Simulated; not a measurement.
# Cost against accuracy in the optics of TiBr (model structure)

How far do the settings move the optical read-outs of TiBr (model structure)? The structure is a model built here, which may or may not match a known phase.

Main program and level: unnamed code; DFT, PBE, plane-wave PAW, default files, scalar-relativistic, independent-particle optical response without local fields.

### Step 1. The structure

The cell holds 4 atoms: 2 Br and 2 Ti. Cell: a = 5.850 Å, b = 3.370 Å, c = 35.444 Å, α = 90.0°, β = 90.0°, γ = 150.0°. All Zr replaced by Ti in a single layer of ZrBr. Vacuum lies along c. The height across the vacuum is the one that the program set for its solve, not the one typed.

Coordinates:

```cif
data_structure
_symmetry_space_group_name_H-M 'P 1'
_symmetry_Int_Tables_number 1
_cell_length_a 5.8497
_cell_length_b 3.3696
_cell_length_c 35.4440
_cell_angle_alpha 90.000
_cell_angle_beta 90.000
_cell_angle_gamma 150.000
_cell_volume 349.32
loop_
_atom_site_label
_atom_site_type_symbol
_atom_site_fract_x
_atom_site_fract_y
_atom_site_fract_z
_atom_site_occupancy
Br1 Br 0.33410 0.00230 0.39391 1
Br2 Br 0.33149 0.99447 0.22965 1
Ti3 Ti 0.00000 0.00000 0.34318 1
Ti4 Ti 0.66559 0.99676 0.28037 1
```

### Step 2. Relaxation

Spectra hang on bond lengths, so the cell is first brought to its minimum.

This step: DFT, PBE, plane-wave PAW, default files, scalar-relativistic, relaxation.

The input, input.yaml:

```yaml
crystal:
  lattice:
    - [5.84969045, 0.0, 0.0]
    - [-2.91817661, 1.68479245, 0.0]
    - [0.0, 0.0, 22.10122998]
  atoms:
    - { symbol: Br, position: [0.33409926, 0.00229779, 0.63171261] }
    - { symbol: Br, position: [0.33148864, 0.99446593, 0.36828739] }
    - { symbol: Ti, position: [0.0, 0.0, 0.55036301] }
    - { symbol: Ti, position: [0.66558791, 0.99676372, 0.44963699] }
  periodic: [true, true, false]
kpoints:
  mp_grid: { grid: [15, 15, 1] }
scf:
  occupations: { method: fermi_dirac, width: 0.05 }
hamiltonian:
  xc: pbe
  pseudopotentials: { kind: paw }
output:
  forces: true
  stress: true
relax:
  f_tol: 0.02
  max_steps: 50
  cell: {}
```

The run is started by

```sh
$ dft run input.yaml --threads 4 --pin off --max-ram 8192MiB --backend cpu --events-out ev --progress --plain --runs-dir out
```

Numbers of over 12 decimals in the logs are rounded to 6 here.

Output:

```text
[...]
cell:  # Å, volume = 344.3158 Å³
    - [5.801573, -0.010445, 0]
    - [-2.897181, 1.679650, 0]
    - [0, 0, 35.444043]
  atoms:
    - { symbol: Br, position: [0.332847, -0.00145986, 0.390854] }
    - { symbol: Br, position: [0.332741, 0.998224, 0.232699] }
    - { symbol: Ti, position: [-0.000522008, -0.00156602, 0.341251] }
    - { symbol: Ti, position: [0.666110, 0.998330, 0.282302] }
[key lines of the parts left out:]
SCF converged after 6 iterations
Free energy (F): -10569.058454 eV
Fermi energy:    -3.807930 eV
P = ½ c Tr σ = 0.0041 N/m
```

Elapsed: 29 s, on 4 threads of Intel Xeon 6975P-C (Granite Rapids), shared host; peak memory 1.2 GiB.

With the open boundary the program solves in a cell lengthened to 35.4 Å along the normal; volumes below are of that cell.

The steps of the relaxation:

```csv
step,energy less that of the first step (eV),largest force component (eV/Å),volume (Å³)
1,0.0000,0.5226,349.32
2,0.1568,2.4593,345.23
3,-0.0870,0.2959,345.56
4,-0.0930,0.0353,343.76
5,-0.0933,0.0049,344.32
6*,-0.0932,0.0049,344.32
```

Relaxation steps marked * repeat the geometry before them on a plane-wave basis chosen anew for their cell, so energy and pressure can jump there. Relaxation step 2 was tried and not accepted.

The run keeps the 4 symmetry operations that it works with, so distortions that break them were not tested.

```csv
cell as run,before,after,change
a (Å),5.850,5.802,-0.8 %
b (Å),3.370,3.349,-0.6 %
```

The atoms that moved most (Å, along periodic axes as changes of fractional coordinates times the final cell, across vacuum about the mean position):

| atom | dx | dy | dz | length |
| --- | --- | --- | --- | --- |
| Br1 | 0.004 | -0.006 | -0.108 | 0.108 |
| Br2 | -0.004 | 0.006 | 0.108 | 0.108 |
| Ti4 | -0.002 | 0.003 | 0.068 | 0.068 |
| Ti3 | 0.002 | -0.003 | -0.068 | 0.068 |

Final coordinates:

```xyz
4
Lattice="5.8016 -0.0104 0.0000 -2.8972 1.6796 0.0000 0.0000 0.0000 35.4440" Properties=species:S:1:pos:R:3
Br    1.9353   -0.0059   13.8535
Br   -0.9616    1.6732    8.2478
Ti    0.0015   -0.0026   12.0953
Ti    0.9721    1.6699   10.0059
```

The relaxation ends with a largest force component of 0.0049 eV/Å.

### Step 3. Spectrum

With the density converged, the vertical transitions are summed over the zone.

This step: DFT, PBE, plane-wave PAW, default files, scalar-relativistic, independent-particle optical response without local fields.

The input, input.yaml:

```yaml
crystal:
  lattice:
    - [5.8015727569, -0.0104449316, 0.0]
    - [-2.8971809034, 1.6796499046, 0.0]
    - [0.0, 0.0, 20.61]
  atoms:
    - { symbol: Br, position: [0.3328467138, -0.0014598561, 0.6359941202] }
    - { symbol: Br, position: [0.3327411912, 0.9982235761, 0.3640058798] }
    - { symbol: Ti, position: [-0.0005220075, -0.0015660201, 0.5506887228] }
    - { symbol: Ti, position: [0.6661099125, 0.9983297401, 0.4493112772] }
kpoints:
  mp_grid: { grid: [21, 21, 1] }
scf:
  occupations: { method: fermi_dirac, width: 0.05 }
hamiltonian:
  xc: pbe
  pseudopotentials: { kind: paw }
output:
  optics:
    e_range: [0, 15]
    de: 0.05
    sigma: 0.15
    drude_damping: 0.05
    nscf_kmesh: { grid: [36, 36, 1] }
    bands: { spectra_wanted_up_to: 15 }
```

Output:

```text
[...]
Crystal: 4 atoms, lattice volume = 200.213 Å³
Basis set: ecut = 420 eV, 3993 PW (Γ)
Bands: 23, of which v1, the nominal top of the filled ones, is band 19 counted from 1 (18 counted from 0)
[...]
k-points: 121 of 441
[...]
SCF 1 converged in 10 iterations: F = -10569.058528 eV  dr2 = 7.29e-12
[...]
SCF converged after 10 iterations
Free energy (F): -10569.058528 eV
[...]
Fermi energy:    1.963354 eV
[...]
(head of the table of spectra)
# intraband_term = drude
# n_periodic_directions = 2
# eps1_interband_at_0(xx yy zz xy xz yz) = 23.571415 23.692882 6.054588 -0.104240 0.000246 -0.000428
# eps1_interband_at_0_completed(xx yy zz) = 23.587234 23.708701 6.068529
# k_sum = mesh_cells
# eps2_relative_error = 0.0002
# drude_weight_relative_error = 0.0058
# eps1_interband_at_0_relative_error = 0.0164
# f_sum_interband_n_eff(xx yy zz) = 27.524006 27.524484 27.847501
# f_sum_interband_n_eff_momentum_only(xx yy zz) = 23.527542 23.527820 23.754879
# fermi_ev = 1.963470
# fermi_mp_grid = 36 36 1
# fermi_mp_shift = 0 0 0
# occupation_method = fermi_dirac
# smearing_width_ev = 5e-2
# drude_damping_ev = 5e-2
# drude_plasma_energy_squared_ev2(xx yy zz xy xz yz) = 0.326103 0.324411 0.000000 0.001452 0.000000 0.000000
# drude_plasma_energy_ev(xx yy zz) = 0.571054 0.569571 0.000000
# f_sum_intraband_n_eff(xx yy zz) = 0.047351 0.047106 0.000000
# f_sum_n_eff(xx yy zz) = 27.571357 27.571590 27.847501 of n_electrons = 38.000000
```

The job ended after 2.1 min (4 threads; peak memory 5.1 GiB).

This run has no spin polarisation, although Ti can carry a moment.

Numbers from this step:

```
strongest absorbance peak                           : 10.61 eV
peak absorbance                                     : 19.72 %
bands summed                                        : 80
spectra valid up to                                 : 22.02 eV
program's estimate of the k-sum error in Im epsilon : 0.02 %
electrons in the f-sum                              : 27.57
```

The absorbance of the free sheet has structure finer than the step of the table below, so its rows give means over 0.5 eV, whole bins alone (the curve runs from 0.3 to 15 eV). Peaks (eV: height): E ∥ x 2.20: 18.2, 3.55: 11.4, 4.10: 18.8, 9.10: 18.2, 10.60: 19.7, 11.40: 17.6, 12.75: 15.6; E ∥ y 2.20: 18.2, 3.55: 11.4, 4.10: 18.8, 9.10: 18.2, 10.60: 19.7, 11.40: 17.6, 12.75: 15.6.

Table of absorbance of the free sheet by photon energy; means over each step:

```
photon energy (eV)  E ∥ x (%)  E ∥ y (%)
               1.0       4.03       4.03
               1.5       5.83       5.83
               2.0       14.9       14.9
               2.5       10.2       10.2
               3.0       10.4       10.4
               3.5       10.3       10.3
               4.0       14.9       14.9
               4.5       10.5       10.5
               5.0       9.03       9.03
               5.5       8.83       8.83
               6.0       7.20       7.20
               6.5       8.34       8.33
               7.0       8.26       8.26
               7.5       7.58       7.58
               8.0       8.11       8.11
               8.5       11.4       11.4
               9.0       16.6       16.6
               9.5       14.6       14.6
              10.0       17.5       17.5
              10.5       19.1       19.1
              11.0       15.6       15.7
              11.5       15.9       15.9
              12.0       12.5       12.5
              12.5       14.2       14.2
              13.0       14.5       14.5
              13.5       12.1       12.1
              14.0       9.93       9.93
              14.5       8.52       8.52
```

### Step 4. Functional r2SCAN

Against step 3, at the same geometry, the functional and the cutoff change.

One rung up from the GGA: a meta-GGA.

This step: DFT, r2SCAN, plane-wave PAW, default files, scalar-relativistic, independent-particle optical response without local fields.

input.yaml, as its differences from that of step 3:

```diff
@@ -15,3 +15,3 @@
 hamiltonian:
-  xc: pbe
+  xc: r2scan
   pseudopotentials: { kind: paw }
```

Total energies of two functionals don't compare. The cutoff isn't typed and follows the default for these files.

Output:

```text
[...]
Crystal: 4 atoms, lattice volume = 200.213 Å³
Basis set: ecut = 500 eV, 4987 PW (Γ), exchange–correlation on 180×100×640 points (64 copies of the dense FFT grid, shifted against one another)
Bands: 23, of which v1, the nominal top of the filled ones, is band 19 counted from 1 (18 counted from 0)
[...]
k-points: 121 of 441
[...]
SCF 1 converged in 11 iterations: F = -10598.321913 eV  dr2 = 7.32e-13
[...]
SCF converged after 11 iterations
Free energy (F): -10598.321913 eV
[...]
Fermi energy:    1.952214 eV
[...]
(head of the table of spectra)
# intraband_term = drude
# n_periodic_directions = 2
[...]
# eps1_interband_at_0_completed(xx yy zz) = 23.057256 23.186583 5.605820
# k_sum = mesh_cells
# eps2_relative_error = 0.0003
# drude_weight_relative_error = 0.0065
# eps1_interband_at_0_relative_error = 0.0166
# f_sum_interband_n_eff(xx yy zz) = 28.842664 28.843251 29.197375
# f_sum_interband_n_eff_momentum_only(xx yy zz) = 22.505092 22.505345 22.715204
# fermi_ev = 1.952353
# fermi_mp_grid = 36 36 1
# fermi_mp_shift = 0 0 0
# occupation_method = fermi_dirac
# smearing_width_ev = 5e-2
# drude_damping_ev = 5e-2
[...]
# drude_plasma_energy_ev(xx yy zz) = 0.583762 0.582068 0.000000
# f_sum_intraband_n_eff(xx yy zz) = 0.049482 0.049195 0.000000
# f_sum_n_eff(xx yy zz) = 28.892146 28.892446 29.197375 of n_electrons = 38.000000
```

Run time: 4.8 min. Hardware: 4 threads; peak memory 6.9 GiB; 17 min of CPU time.

Numbers from this step:

| Quantity | Value |
| --- | --- |
| strongest absorbance peak | 11.36 eV |
| peak absorbance | 21.36 % |
| bands summed | 79 |
| spectra valid up to | 22.50 eV |
| program's estimate of the k-sum error in Im epsilon | 0.03 % |
| electrons in the f-sum | 28.89 |

The absorbance of the free sheet, E ∥ x has structure finer than the step of the table below, so its rows give means over 0.5 eV, whole bins alone (the curve runs from 0.3 to 15 eV). Peaks (eV: height): base run 2.20: 18.2, 3.55: 11.4, 4.10: 18.8, 9.10: 18.2, 10.60: 19.7, 11.40: 17.6, 12.75: 15.6; functional r2SCAN 2.00: 15.5, 2.40: 15.4, 4.50: 17.9, 9.90: 18.6, 11.35: 21.4, 12.10: 17.9, 13.55: 16.7.

The runs together, line E ∥ x. Table of absorbance of the free sheet, E ∥ x by photon energy; means over each step:

| photon energy (eV) | base run (%) | functional r2SCAN (%) |
| --- | --- | --- |
| 1.0 | 4.03 | 3.90 |
| 1.5 | 5.83 | 4.48 |
| 2.0 | 14.9 | 12.5 |
| 2.5 | 10.2 | 12.3 |
| 3.0 | 10.4 | 8.71 |
| 3.5 | 10.3 | 9.31 |
| 4.0 | 14.9 | 9.35 |
| 4.5 | 10.5 | 15.4 |
| 5.0 | 9.03 | 9.69 |
| 5.5 | 8.83 | 8.85 |
| 6.0 | 7.20 | 8.48 |
| 6.5 | 8.34 | 6.30 |
| 7.0 | 8.26 | 8.20 |
| 7.5 | 7.58 | 8.41 |
| 8.0 | 8.11 | 6.51 |
| 8.5 | 11.4 | 7.99 |
| 9.0 | 16.6 | 9.92 |
| 9.5 | 14.6 | 12.9 |
| 10.0 | 17.5 | 17.0 |
| 10.5 | 19.1 | 14.4 |
| 11.0 | 15.6 | 19.4 |
| 11.5 | 15.9 | 19.2 |
| 12.0 | 12.5 | 16.8 |
| 12.5 | 14.2 | 13.9 |
| 13.0 | 14.5 | 13.9 |
| 13.5 | 12.1 | 16.1 |
| 14.0 | 9.93 | 13.9 |
| 14.5 | 8.52 | 11.4 |

The strongest peak goes from 10.6 to 11.4 eV, at 2.3 times the base run's time.

### Step 5. One more variant

In this try the input is made faulty on purpose, to show what that does.

This step: DFT, PBE, plane-wave PAW, default files, scalar-relativistic, independent-particle optical response without local fields.

input.yaml, as its differences from that of step 4:

```diff
@@ -11,7 +11,8 @@
 kpoints:
-  mp_grid: { grid: [21, 21, 1] }
+  mp_grid: { grid: [1, 1, 1] }
 scf:
   occupations: { method: fermi_dirac, width: 0.05 }
+  max_iter: 50
 hamiltonian:
-  xc: r2scan
+  xc: pbe
   pseudopotentials: { kind: paw }
```

Output:

```text
[...]
Crystal: 4 atoms, lattice volume = 200.213 Å³
Basis set: ecut = 420 eV, 3993 PW (Γ)
Bands: 23, of which v1, the nominal top of the filled ones, is band 19 counted from 1 (18 counted from 0)
Symmetry: 4 space group operations
[...]
k-points: 1
[...]
SCF iter   1: F=—  HF=-10558.304650 eV  |F-HF|=—  |Δ(HF+E_count)|=         —  Δρ=2.78e-2  dr2=1.58e0  ethr=1.77e-3  ⟨swp⟩=6.0  Hψ=110  notcnv=0
[...]
SCF iter  14: F=-10558.165450 eV  HF=-10558.165450 eV  |F-HF|=5.46e-12  |Δ(HF+E_count)|=  2.91e-11  Δρ=4.18e-8  dr2=2.28e-12  ethr=1.00e-12  ⟨swp⟩=4.0  Hψ=66  notcnv=0
SCF 1 converged in 14 iterations: F = -10558.165450 eV  dr2 = 2.28e-12
[...]
NSCF: frozen V_eff on 343 k-points
WARN: output.optics: on 8 of the rows wanted, those up to 15.000 eV, the energy-loss function is not bounded in the bands left out, and is left empty along some axis. In full: what the bands over the 80 summed would add to eps1, eps2 and the energy-loss function is held between a lower and an upper bound (7 Lanczos steps). eps1, eps2 and their loss function (loss_summed_bands) are given on every row as the summed ban [...]
SCF converged after 14 iterations
Free energy (F): -10558.165450 eV
[...]
Internal energy: -10558.026753 eV  (E = F + TS)
E sigma→0 (E₀):  -10558.096102 eV
Entropy (-TS):   -0.138697 eV (-34.674 meV/atom)
Fermi energy:    1.728770 eV
[...]
--- Band table (eV) ---
  k-point 0: bands = [... 15 lower, -1.3203, -0.5904, 0.3089, 1.7280, 1.7295, 2.2616, 2.2647, 2.2789]
```

The job ended after 2 min (4 threads; peak memory 5.1 GiB; 6.6 min of CPU time).

In the SCF lines HF is the Harris–Foulkes energy and dr2 the Hartree energy of the density residual, in eV; the loop may stop once dr2 is under the threshold and the program's other checks hold. Hψ counts applications of the Hamiltonian.

The run finished. A setting was moved off its sound value on purpose, so it serves as a test and not as the result.

The fault put into the input: one k-point for a small cell (kpoints.mp_grid.grid = [1, 1, 1]).

The base run's input doesn't have this fault.

The strongest peak goes from 10.6 to 10.5 eV, at about the same cost.

The absorbance of the free sheet, E ∥ x has structure finer than the step of the table below, so its rows give means over 0.25 eV, whole bins alone (the curve runs from 0.3 to 15 eV). Peaks (eV: height): sound run 2.200: 18.2, 3.550: 11.4, 4.100: 18.8, 9.100: 18.2, 10.600: 19.7, 11.400: 17.6, 12.750: 15.6; this run 2.250: 17.9, 3.150: 11.3, 4.250: 19.4, 9.250: 18.3, 10.500: 21.7, 11.500: 17.3, 12.650: 17.0.

The runs together, line E ∥ x. Table of absorbance of the free sheet, E ∥ x by photon energy; means over each step:

```
photon energy (eV)  sound run (%)  this run (%)
              0.50           3.80          3.77
              0.75           4.17          4.19
              1.00           3.94          3.94
              1.25           4.28          4.13
              1.50           5.06          4.50
              1.75           10.8          8.17
              2.00           14.5          13.8
              2.25           16.2          16.6
              2.50           8.85          9.42
              2.75           9.05          7.16
              3.00           11.0          9.67
              3.25           9.74          10.5
              3.50           10.9          9.33
              3.75           9.95          10.5
              4.00           16.1          11.9
              4.25           15.4          18.3
              4.50           9.76          11.9
              4.75           9.32          8.98
              5.00           9.20          9.70
              5.25           8.23          9.30
              5.50           9.30          10.3
              5.75           7.94          8.22
              6.00           7.09          7.67
              6.25           7.31          7.15
              6.50           8.30          8.69
              6.75           9.55          10.3
              7.00           8.37          8.99
              7.25           6.99          7.38
              7.50           7.96          7.98
              7.75           7.06          6.37
              8.00           7.86          8.00
              8.25           10.1          10.5
              8.50           11.2          11.9
              8.75           13.7          14.8
              9.00           17.0          16.8
              9.25           16.7          17.8
              9.50           14.3          15.1
              9.75           14.4          14.6
             10.00           17.9          17.0
             10.25           19.1          20.1
             10.50           19.1          21.3
             10.75           18.3          17.9
             11.00           15.0          14.9
             11.25           16.2          14.9
             11.50           16.4          16.7
             11.75           13.1          14.0
             12.00           12.1          12.3
             12.25           13.2          12.2
             12.50           14.1          14.9
             12.75           15.4          16.3
             13.00           14.4          13.9
             13.25           13.4          13.2
             13.50           11.9          12.1
             13.75           11.1          10.8
             14.00           9.82          10.0
             14.25           9.12          9.33
             14.50           8.41          8.35
             14.75           8.26          8.22
```

(Part 1 of 2 ends here.)

[Logs are printed without paths, hosts, clocks, repeated set-up lines and the standing remarks that a program may print on its own settings, such as how far it seeks lower states.]

[Hosts, paths, dates, database ids (printed as entryN), source tags and the programs' standing remarks are cut or masked in the printed files.]
